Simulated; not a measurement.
# EuAs2Pd2: which magnetic order is lowest, part 2 of 2

Aim: find out whether EuAs2Pd2 carries moments, and which collinear order costs least.

Plane-wave spin-polarised DFT; first run at PBEsol with U = 6 eV on Eu f; each input names its own settings.

So far. Step 3 (Order 2, typed as antiferro q=(0,1/2,1/2) +−): The run ends antiferromagnetic, with moments up to 6.93 μB, 0.249 meV an atom below the first run in free energy. Step 4 (Run 3 (antiferro q=(1/2,1/2,1/2) +−)): The run ends antiferromagnetic, with moments up to 6.93 μB, 0.633 meV an atom below the first run in free energy.

In doubt: couplings from runs with rigid moments are approximate, which bears on exchange couplings and what follows from them.

**5. Run 4 (antiferro q=(1/2,1/2,0) +−)**

Level of this step: PBEsol with U = 6 eV on Eu f; plane-wave spin-polarised DFT, collinear, default PAW files, self-consistent single point.

This order needs a doubled cell of 10 atoms.

This run holds the same structure in another cell (c 6.087 → 4.447 Å, α 50.3 → 111.7°, β 43.3 → 110.1°).

File input.yaml:

```yaml
crystal:
  lattice:
    - [11.061104, -4.39961, 0.0]
    - [11.061104, 0.0, 0.0]
    - [-1.640904, 0.0, 4.132716]
  atoms:
    - { symbol: Eu, position: [0.0, 0.999727, 0.991197], spin: 7.0 }
    - { symbol: Eu, position: [0.5, 0.999727, 0.991197], spin: -7.0 }
    - { symbol: As, position: [0.0, 0.377211, 0.372741] }
    - { symbol: As, position: [0.5, 0.377211, 0.372741] }
    - { symbol: As, position: [0.0, 0.626547, 0.627004] }
    - { symbol: As, position: [0.5, 0.626547, 0.627004] }
    - { symbol: Pd, position: [0.0, 0.749601, 0.245717] }
    - { symbol: Pd, position: [0.5, 0.749601, 0.245717] }
    - { symbol: Pd, position: [0.0, 0.251838, 0.752352] }
    - { symbol: Pd, position: [0.5, 0.251838, 0.752352] }
magnetization:
  spin_polarized: true
kpoints:
  mp_grid: { grid: [5, 10, 10] }
hamiltonian:
  xc: pbesol
  hubbard:
    sites: [{ species: Eu, l: f, u_eff: 6.0 }]
    projectors: ortho-atomic
scf:
  occupations: { method: fermi_dirac, width: 0.1 }
  lower_state_search: "off"
checkpoint:
  write: ground.run
  compress: false
  write_wavefunctions: false
  write_every: 100000
```

The run is started by

```console
$ dft run input.yaml --threads 4 --pin off --max-ram 8192MiB --backend cpu --events-out ev --progress --plain --runs-dir out
```

Numbers of over 12 decimals in the logs are rounded to 6 here.

The program printed:

```text
[...]
Free energy (F): -64214.958913 eV
[...]
Internal energy: -64214.823471 eV  (E = F + TS)
E sigma→0 (E₀):  -64214.891192 eV
Entropy (-TS):   -0.135443 eV (-13.544 meV/atom)
Fermi energy:    14.287866 eV
[...]
Occupation matrices written to <dir>
[key lines of the parts left out:]
SCF converged after 15 iterations
Magnetization: 0.0000 μB (83.0000 up, 83.0000 down)
```

It took 2.6 min on 4 threads of Arm Neoverse V2, shared host; peak memory 4.4 GiB; 10 min of CPU time.

The run ends antiferromagnetic, with moments up to 6.93 μB, 0.321 meV an atom below the first run in free energy.

**6. Run 5 (antiferro q=(0,0,1/2) +−)**

The cell is doubled to 10 atoms to hold this order.

This run holds the same structure in another cell (a 11.904 → 5.952 Å, b 11.061 → 5.952 Å, c 4.447 → 8.893 Å, α 111.7 → 110.1°, γ 21.7 → 43.4°).

input.yaml, the sections that differ from step 5:

```yaml
crystal:
  lattice:
    - [5.530552, -2.199805, 0.0]
    - [5.530552, 2.199805, 0.0]
    - [-3.281808, 0.0, 8.265432]
  atoms:
    - { symbol: Eu, position: [0.999727, 0.999727, 0.4955985], spin: 7.0 }
    - { symbol: Eu, position: [0.999727, 0.999727, 0.9955985], spin: -7.0 }
    - { symbol: As, position: [0.377211, 0.377211, 0.1863705] }
    - { symbol: As, position: [0.377211, 0.377211, 0.6863705] }
    - { symbol: As, position: [0.626547, 0.626547, 0.313502] }
    - { symbol: As, position: [0.626547, 0.626547, 0.813502] }
    - { symbol: Pd, position: [0.749601, 0.749601, 0.1228585] }
    - { symbol: Pd, position: [0.749601, 0.749601, 0.6228585] }
    - { symbol: Pd, position: [0.251838, 0.251838, 0.376176] }
    - { symbol: Pd, position: [0.251838, 0.251838, 0.876176] }
kpoints:
  mp_grid: { grid: [10, 10, 5] }
# magnetization, hamiltonian, scf, checkpoint: as in step 5
```

The program printed:

```text
[...]
Crystal: 10 atoms, lattice volume = 201.117 Å³
Basis set: ecut = 420 eV, 3917 PW (Γ)
Bands: 108, of which v1, the nominal top of the filled ones, is band 83 counted from 1 (82 counted from 0)
Symmetry: 2 space group operations
[...]
k-points: 141 of 500 (time reversal used)
[...]
Starting moments: Σ|m| = 14 μB on 2 of 10 sites
[...]
Free energy (F): -64214.962323 eV
[...]
Internal energy: -64214.827497 eV  (E = F + TS)
E sigma→0 (E₀):  -64214.894910 eV
Entropy (-TS):   -0.134826 eV (-13.483 meV/atom)
Fermi energy:    14.288949 eV
[...]
Occupation matrices written to <dir>
[key lines of the parts left out:]
SCF converged after 15 iterations
Magnetization: 0.0000 μB (83.0000 up, 83.0000 down)
```

Wall time 2 min (4 threads); peak memory 4 GiB; 8.1 min of CPU time.

The run ends antiferromagnetic, with moments up to 6.93 μB, 0.662 meV an atom below the first run in free energy.

**7. The states side by side**

Lowest of the starts tried; no proof of the ground state. Ranking, by row:

| typed order | final state | order kept | energy over the lowest (meV an atom) | energy (meV a magnetic atom) | largest moment (μB) | net moment (μB a cell) | atoms |
| --- | --- | --- | --- | --- | --- | --- | --- |
| antiferro q=(0,0,1/2) +- | antiferromagnetic | yes | 0 | 0 | 6.934 | 0 | 10 |
| antiferro q=(1/2,1/2,1/2) +- | antiferromagnetic | yes | 0.029 | 0.143 | 6.934 | 0 | 10 |
| antiferro q=(1/2,1/2,0) +- | antiferromagnetic | yes | 0.341 | 1.705 | 6.929 | 0 | 10 |
| antiferro q=(0,1/2,1/2) +- | antiferromagnetic | yes | 0.412 | 2.062 | 6.928 | 0 | 10 |
| ferro + | ferromagnetic | yes | 0.662 | 3.308 | 6.927 | 7.017 | 5 |

**8. Against a Heisenberg model**

Couplings from a run on the lowest state (rigid moments), the nearest shells, then any above a tenth of the largest J:

| pair | distance (Å) | mean J (meV) | range within the shell (meV) |
| --- | --- | --- | --- |
| Eu–Eu | 4.40 | -0.0321 | 0 |
| Eu–Eu | 4.45 | -0.0966 | 0 |
| Eu–Eu | 5.95 | -0.0357 | 0 |
| Eu–Eu | 6.09 | -0.0274 | 0 |
| Eu–Eu | 6.26 | -0.223 | 0 |
| Eu–Eu | 8.56 | -0.0384 | 0 |
| Eu–Eu | 8.61 | -0.0281 | 0 |
| Eu–Eu | 8.70 | -0.0243 | 0 |
| Eu–Eu | 8.89 | -0.0227 | 0 |

With E = −Σ J e·e over ordered pairs, summed pair by pair out to 11.35 Å, the orders cost (meV a magnetic atom):

| typed order | self-consistent | from the couplings |
| --- | --- | --- |
| antiferro q=(0,0,1/2) +- | 0.0 | 0.0 |
| antiferro q=(1/2,1/2,1/2) +- | 0.1 | 0.1 |
| antiferro q=(1/2,1/2,0) +- | 1.7 | 1.6 |
| antiferro q=(0,1/2,1/2) +- | 2.1 | 1.6 |
| ferro + | 3.3 | 2.9 |

**9. Results**

| Quantity | Value |
| --- | --- |
| lowest state found | antiferromagnetic (typed antiferro q=(0,0,1/2) +−) |
| largest site moment in that state | 6.93 μB |
| net moment a cell in that state | 0 μB |
| next state | antiferromagnetic, 0.143 meV a magnetic atom higher |

**Reading.** Of the runs that finished, the antiferromagnetic state from the start «antiferro q=(0,0,1/2) +−» lies lowest, with moments up to 6.93 μB, 0.14 meV a magnetic atom below the next, another antiferromagnetic state. The two lowest states lie so close that the mesh, the functional or spin–orbit coupling could swap them. The moments on Eu change by no more than 1 % between the orders, so they keep their size. A coupling run on the lowest state with moments reads a negative rotation (-0.34 meV a cell at q = (0.20, 0.20, 0.00) of its cell, a point of a coarse mesh), so another order, collinear or not, may lie lower; for orders in the ranking the self-consistent energies outweigh this reading. The couplings rank the orders otherwise than the self-consistent runs; why was not tested. These are free energies at a smearing of 0.1 eV; extrapolated to zero width the step to the next state is 0.171 meV a magnetic atom.

**Limits.** Only free energies at a smearing of 0.1 eV are compared; with states at the Fermi level the differences shift at zero width. Only 5 distinct end states were reached, which is no proof of the ground state: further patterns and wavevectors are not in the ranking. The cell is a computed entry of a database, at its computed volume; whether it is the phase that this substance takes at low temperature was not checked, so the results belong to this structure alone. The program's own search for lower states was off in the run that this rests on. The 4f shell is half filled, so it carries no orbital moment to first order.

[Logs and program files are shortened in this print: banners, set-up blocks, solver, clock and traceback lines can be left out without a mark of their own.]

[Logs are printed without paths, hosts, clocks, repeated set-up lines and the standing remarks that a program may print on its own settings, such as how far it seeks lower states.]

[Hosts, paths, dates, database ids (printed as entryN), source tags and the programs' standing remarks are cut or masked in the printed files.]

[Where a cell is said to come from a database of computed structures, the database is the Materials Project.]
